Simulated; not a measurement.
# hypothetical La2CoTe2S2: which magnetic order is lowest, part 3 of 3

A self-consistent run ends on one state, which hangs on the start. Several orders of hypothetical La2CoTe2S2 are therefore started and their energies compared.

Plane-wave spin-polarised DFT; first run at PBE with U = 4.55 eV on Co d; each input names its own settings.

So far, largest site moment (μB): step 4 (start 1: ferro +) 1.86; step 5 (order 2, typed as antiferro q=(0,1/2,1/2) +−) 1.86; step 6 (run 3 (antiferro q=(0,1/2,0) +−)) 1.86; step 7 (start 4: antiferro q=(0,0,1/2) +−) 1.85.

In doubt: couplings from runs with rigid moments are approximate, which bears on exchange couplings and what follows from them.

## (8) Order 5, typed as antiferro q=(0,1/2,1/2) +−

Level of this step: PBE with U = 4.55 eV on Co d; plane-wave spin-polarised DFT, collinear, default PAW files, self-consistent single point.

An open shell under U can end in several orbital states, so this order is run again from the occupation matrices of the lowest run so far.

Contents of input.yaml:

```yaml
crystal:
  lattice:
    - [7.23381774, -2.21905476, 1.19540763]
    - [14.46763548, 4.43810952, 2.39081526]
    - [3.75148534, 2.21905476, 6.29890715]
  atoms:
    - { symbol: La, position: [0.16273816, 0.74999735, 0.66274346] }
    - { symbol: La, position: [0.16273816, 0.24999735, 0.66274346] }
    - { symbol: La, position: [0.83726184, 0.25000265, 0.33725654] }
    - { symbol: La, position: [0.83726184, 0.75000265, 0.33725654] }
    - { symbol: Co, position: [0.0, 0.0, 0.0], spin: 3.0 }
    - { symbol: Co, position: [0.0, 0.5, 0.0], spin: -3.0 }
    - { symbol: Te, position: [0.49999876, 0.877988995, 0.74402077] }
    - { symbol: Te, position: [0.49999876, 0.377988995, 0.74402077] }
    - { symbol: Te, position: [0.50000124, 0.122011005, 0.25597923] }
    - { symbol: Te, position: [0.50000124, 0.622011005, 0.25597923] }
    - { symbol: S, position: [0.7965081, 0.999976625, 0.79655485] }
    - { symbol: S, position: [0.7965081, 0.499976625, 0.79655485] }
    - { symbol: S, position: [0.2034919, 2.3375e-05, 0.20344515] }
    - { symbol: S, position: [0.2034919, 0.500023375, 0.20344515] }
magnetization:
  spin_polarized: true
kpoints:
  mp_grid: { grid: [6, 3, 6] }
hamiltonian:
  xc: pbe
  hubbard:
    occupation_matrices:
      a2_more:
        matrix:
          - [0.9729, 0.0006, 0.0, -0.0058, 0.0]
          - [0.0006, 0.984, 0.0, -0.0053, 0.0]
          - [0.0, 0.0, 0.9749, 0.0, -0.0066]
          - [-0.0058, -0.0053, 0.0, 0.97, 0.0]
          - [0.0, 0.0, -0.0066, 0.0, 0.9801]
      a2_less:
        matrix:
          - [0.9467, -0.0188, -0.0001, 0.0005, 0.0]
          - [-0.0188, 0.3772, -0.0001, 0.4202, 0.0]
          - [-0.0001, -0.0001, 0.3707, -0.0001, -0.411]
          - [0.0005, 0.4202, -0.0001, 0.6265, 0.0]
          - [0.0, 0.0, -0.411, 0.0, 0.6928]
    sites:
      - { site: 4, l: d, u_eff: 4.55, starting_ns: [{ spin: up, occupation_matrix: a2_more }, { spin: down, occupation_matrix: a2_less }] }
      - { site: 5, l: d, u_eff: 4.55, starting_ns: [{ spin: up, occupation_matrix: a2_less }, { spin: down, occupation_matrix: a2_more }] }
    projectors: ortho-atomic
scf:
  occupations: { method: fermi_dirac, width: 0.1 }
  lower_state_search: "off"
checkpoint:
  write: ground.run
  compress: false
  write_wavefunctions: false
  write_every: 100000
```

The run is started by

```
dft run input.yaml --threads 4 --pin off --max-ram 8192MiB --backend cpu --events-out ev --progress --plain --runs-dir out
```

Numbers of over 12 decimals in the logs are rounded to 6 here.

Log:

```text
[...]
Crystal: 14 atoms, lattice volume = 364.640 Å³
Basis set: ecut = 420 eV, 7153 PW (Γ), FFT grids on a1−a3, −a1+a2−a3, a3
Bands: 104, of which v1, the nominal top of the filled ones, is band 83 counted from 1 (82 counted from 0)
Symmetry: 2 space group operations
[...]
k-points: 56 of 108
[...]
Starting moments: Σ|m| = 6 μB on 2 of 14 sites
[...]
Free energy (F): -66796.161970 eV
[...]
Internal energy: -66796.081482 eV  (E = F + TS)
E sigma→0 (E₀):  -66796.121726 eV
Entropy (-TS):   -0.080488 eV (-5.749 meV/atom)
Fermi energy:    10.734095 eV
[...]
--- Specified on-site occupations, and those of the state reported ---
  electrons in the specified blocks: 15.7916 specified, 15.7864 found
[...]
Occupation matrices written to <dir>
[key lines of the parts left out:]
SCF converged after 15 iterations
Magnetization: 0.0000 μB (83.0000 up, 83.0000 down)
```

Wall time 87 s (4 threads of Arm Neoverse V1, shared host); peak memory 4.1 GiB; 5.8 min of CPU time.

The run ends antiferromagnetic, with moments up to 1.86 μB, 0.392 meV an atom below the first run in free energy.

It ends on the same state as the earlier run of this order.

## (9) Order 6, typed as ferro +

The same order again, its shells started from the orbital state of the lowest run.

Contents of input.yaml:

```yaml
crystal:
  lattice:
    - [7.23381774, -2.21905476, 1.19540763]
    - [7.23381774, 2.21905476, 1.19540763]
    - [-3.4823324, 0.0, 5.10349952]
  atoms:
    - { symbol: La, position: [0.16273816, 0.16273816, 0.66274346] }
    - { symbol: La, position: [0.83726184, 0.83726184, 0.33725654] }
    - { symbol: Co, position: [0.0, 0.0, 0.0], spin: 3.0 }
    - { symbol: Te, position: [0.49999876, 0.49999876, 0.74402077] }
    - { symbol: Te, position: [0.50000124, 0.50000124, 0.25597923] }
    - { symbol: S, position: [0.7965081, 0.7965081, 0.79655485] }
    - { symbol: S, position: [0.2034919, 0.2034919, 0.20344515] }
magnetization:
  spin_polarized: true
kpoints:
  mp_grid: { grid: [6, 6, 6] }
hamiltonian:
  xc: pbe
  hubbard:
    occupation_matrices:
      a2_more:
        matrix:
          - [0.9729, 0.0006, 0.0, -0.0058, 0.0]
          - [0.0006, 0.984, 0.0, -0.0053, 0.0]
          - [0.0, 0.0, 0.9749, 0.0, -0.0066]
          - [-0.0058, -0.0053, 0.0, 0.97, 0.0]
          - [0.0, 0.0, -0.0066, 0.0, 0.9801]
      a2_less:
        matrix:
          - [0.9467, -0.0188, -0.0001, 0.0005, 0.0]
          - [-0.0188, 0.3772, -0.0001, 0.4202, 0.0]
          - [-0.0001, -0.0001, 0.3707, -0.0001, -0.411]
          - [0.0005, 0.4202, -0.0001, 0.6265, 0.0]
          - [0.0, 0.0, -0.411, 0.0, 0.6928]
    sites:
      - { site: 2, l: d, u_eff: 4.55, starting_ns: [{ spin: up, occupation_matrix: a2_more }, { spin: down, occupation_matrix: a2_less }] }
    projectors: ortho-atomic
scf:
  occupations: { method: fermi_dirac, width: 0.1 }
  lower_state_search: "off"
checkpoint:
  write: ground.run
  compress: false
  write_wavefunctions: false
  write_every: 100000
```

Log:

```text
[...]
Crystal: 7 atoms, lattice volume = 182.320 Å³
Basis set: ecut = 420 eV, 3591 PW (Γ)
Bands: 52, of which v1, the nominal top of the filled ones, is band 42 counted from 1 (41 counted from 0)
Symmetry: 2 space group operations
k-points: 112 of 216
[...]
Starting moments: Σ|m| = 3 μB on 1 of 7 sites
[...]
Free energy (F): -33398.078241 eV
[...]
Internal energy: -33398.039928 eV  (E = F + TS)
E sigma→0 (E₀):  -33398.059084 eV
Entropy (-TS):   -0.038313 eV (-5.473 meV/atom)
Fermi energy:    10.756753 eV
[...]
--- Specified on-site occupations, and those of the state reported ---
  electrons in the specified blocks: 7.8958 specified, 7.8930 found
[...]
Occupation matrices written to <dir>
[key lines of the parts left out:]
SCF converged after 15 iterations
Magnetization: 1.9634 μB (42.4817 up, 40.5183 down)
```

Run time: 62 s. Hardware: 4 threads; peak memory 2.3 GiB; 4 min of CPU time.

The run ends ferromagnetic, with moments up to 1.86 μB.

It ends on the same state as the earlier run of this order.

## (10) Ranking

Lowest of the starts tried; no proof of the ground state. Ranking, by row:

```csv
typed order,final state,order kept,energy over the lowest (meV an atom),energy (meV a magnetic atom),largest moment (μB),net moment (μB a cell),atoms
"antiferro q=(0,1/2,0) +-",antiferromagnetic,yes,0,0,1.86,0,14
"antiferro q=(0,0,1/2) +-",antiferromagnetic,yes,0.16,1.119,1.854,0,14
"antiferro q=(0,1/2,1/2) +-",antiferromagnetic,yes,1.601,11.2,1.865,0,14
ferro +,ferromagnetic,yes,1.993,13.95,1.861,1.963,7
```

## (11) Do the couplings give these energies?

Couplings from a run on the lowest state (rigid moments), for some of the shells:

```csv
pair,distance (Å),mean J (meV),range within the shell (meV)
Co–Co,4.44,-0.591,0
Co–Co,6.18,-0.488,0
Co–Co,7.61,-1.36,0
Co–Co,7.66,0.0128,0
Co–Co,8.88,-0.487,0
Co–Co,9.90,0.00908,0
```

With E = −Σ J e·e over ordered pairs, summed pair by pair out to 10.81 Å, the orders cost (meV a magnetic atom):

```csv
typed order,self-consistent,from the couplings
"antiferro q=(0,1/2,0) +-",0.0,0.0
"antiferro q=(0,0,1/2) +-",1.1,1.0
"antiferro q=(0,1/2,1/2) +-",11.2,9.6
ferro +,13.9,13.1
```

## (12) Results

```yaml
lowest_state_found: antiferromagnetic (typed antiferro q=(0,1/2,0) +−)
largest_site_moment_in_that_state: 1.86 μB
net_moment_a_cell_in_that_state: 0 μB
next_state: antiferromagnetic, 1.12 meV a magnetic atom higher
```

What this shows: Of the runs that finished, the antiferromagnetic state from the start «antiferro q=(0,1/2,0) +−» lies lowest, with moments up to 1.86 μB, 1.1 meV a magnetic atom below the next, another antiferromagnetic state. The two lowest states lie so close that the mesh, the functional or spin–orbit coupling could swap them. The moments on Co change by no more than 1 % between the orders, so they keep their size. The couplings rank the orders as the self-consistent runs do; the largest miss is 1.65 meV, on an order at 11.2 meV. These are free energies at a smearing of 0.1 eV. Over both relaxations the volume changed by +20.6 %. The shortest Co–Co distance went from 4.09 to 4.44 Å.

**Limits.** Only free energies at a smearing of 0.1 eV are compared; with states at the Fermi level the differences shift at zero width. Only the starts of this study were tried; further patterns, canted and longer-period orders are not in the ranking. The program's own search for lower states was off in the run that this rests on. This state has no gap, for one spin at least. Whether the real crystal is a metal was not checked: correlation or a distortion that this level or cell lacks can open a gap in such compounds, and a U can create order in a metal. The compound is invented; its stability against other structures was not tested.

[Logs and program files are shortened in this print: banners, set-up blocks, solver, clock and traceback lines can be left out without a mark of their own.]

[Logs are printed without paths, hosts, clocks, repeated set-up lines and the standing remarks that a program may print on its own settings, such as how far it seeks lower states.]

[Hosts, paths, dates, database ids (printed as entryN), source tags and the programs' standing remarks are cut or masked in the printed files.]

[Where a cell is said to come from a database of computed structures, the database is the Materials Project.]
